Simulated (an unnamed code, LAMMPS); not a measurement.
**What do other settings change for Mg2+ triflate in trimethyl phosphate and diglyme at 380 K (131 atoms)?**

Density of this cell: 1.18 g/cm³. The cell holds 131 atoms: 26 C, 28 O, 64 H, 4 P, 2 S, 6 F and 1 Mg. Cell: a = 11.738 Å, b = 11.738 Å, c = 11.738 Å, α = 90.0°, β = 90.0°, γ = 90.0°. 4 trimethyl phosphate, 2 diglyme, 1 Mg2+, 2 triflate placed at random, at 1.18 g/cm³; overlaps pushed apart, then 10 ps at 550 K with divalent ions of Li, Roberts, Chakravorty and Merz (J. Chem. Theory Comput. 9, 2733 (2013)); MMFF94 bonds, angles, torsions, charges and radii (Halgren, J. Comput. Chem. 17, 490 (1996)) in harmonic and 12-6 forms; charges of ions scaled by 0.8. Snapshot after 30 ps at 380 K and fixed volume.

Geometry: as built.

Reference run: Kohn-Sham DFT, PBE+D3(BJ), PAW (set soft_2), plane waves (unnamed code), cutoff 420 eV, Γ point, fixed occupations.

- r.m.s. force component: 1.045 eV/Å
- pressure: 0.1456 GPa
- gap (highest filled to lowest empty level): 3.994 eV
- SCF cycles: 11
- time: 6 s on 8 threads of Intel Xeon 6975P-C (Granite Rapids), shared host

**Question.** The same geometry is run again with each of these changes. How far do the results move, and how long does each run take?
- cutoff 350 eV
- cutoff 250 eV
- functional RPBE+D3(BJ)
- functional PBE0+D3(BJ)
- accuracy high
- JTH PAW set (1500 eV)
- functional r2SCAN+D3(BJ) (500 eV)
- support functions high

Differences are against the plane-wave reference (Kohn-Sham DFT, PBE+D3(BJ), PAW (set soft_2), plane waves), whose r.m.s. force component is 1.05 eV/Å. Energies are set beside the reference only for runs with its functional, potentials and electron count. The program adds a Pulay correction for the finite basis to its stress, so pressure follows the cutoff otherwise than in a code without one. Times are for 8 threads of Intel Xeon 6975P-C (Granite Rapids), shared host. The reference's time includes ELF and grids, which some other runs skip.

```csv
run,"Δ force, r.m.s. (meV/Å)",share of r.m.s. force (%),Δ energy (meV/atom),Δ pressure (GPa),Δ gap (eV),cycles,time,host memory (GiB)
reference,-,-,-,-,-,11,6 s,2.1
cutoff 350 eV,23.3,2.23,35.8,0.0984,-0.0016,11,4.7 s,1.7
cutoff 250 eV,336,32.2,712,2.39,-0.053,10,3.4 s,1.2
functional RPBE+D3(BJ),80.3,7.68,-,0.272,-0.0466,11,6 s,2.1
functional PBE0+D3(BJ),313,30.0,-,-2.95,2.46,18,75 s,4.7
accuracy high,0.011,0.001,0,0,0,14,6.9 s,2.2
JTH PAW set (1500 eV),30.5,2.92,-,0.0207,0.0072,16,71 s,12
functional r2SCAN+D3(BJ) (500 eV),211,20.2,-,-2.06,0.698,11,16 s,4.5
support functions high,5.18,0.495,-4.71,-0.0296,0,24,4.3 min,14
```

Among the changes of functional, dispersion, potentials or spin set against this reference, functional PBE0+D3(BJ) moves the forces most, by 313 meV/Å r.m.s. (30 %). Among numerical settings the force difference runs from 0.011 meV/Å (accuracy high) to 336 meV/Å (cutoff 250 eV). At 131 atoms the run with support functions high takes roughly 43 times the time of plane waves (whose run also made extra analyses, so the like-for-like ratio is larger), in 24 SCF cycles against 11. In energy the support functions at preset levels lie below plane waves at 420 eV. Their grid holds more waves than that cutoff, so part of the difference is likely the reference's own basis error. The gap changes by +2.46 eV with PBE0 (besides, the parameters of the dispersion term change with the functional). 

[Logs are printed without paths, hosts, clocks, repeated set-up lines and the standing remarks that a program may print on its own settings, such as how far it seeks lower states.]

[Hosts, paths, dates, database ids (printed as entryN), source tags and the programs' standing remarks are cut or masked in the printed files.]

[The MMFF94 radii named for the starting cell were scaled by 0.96; in molecules described by MMFF94, hydrogen bound to N, O or S took a small fixed 12-6 site in their place.]
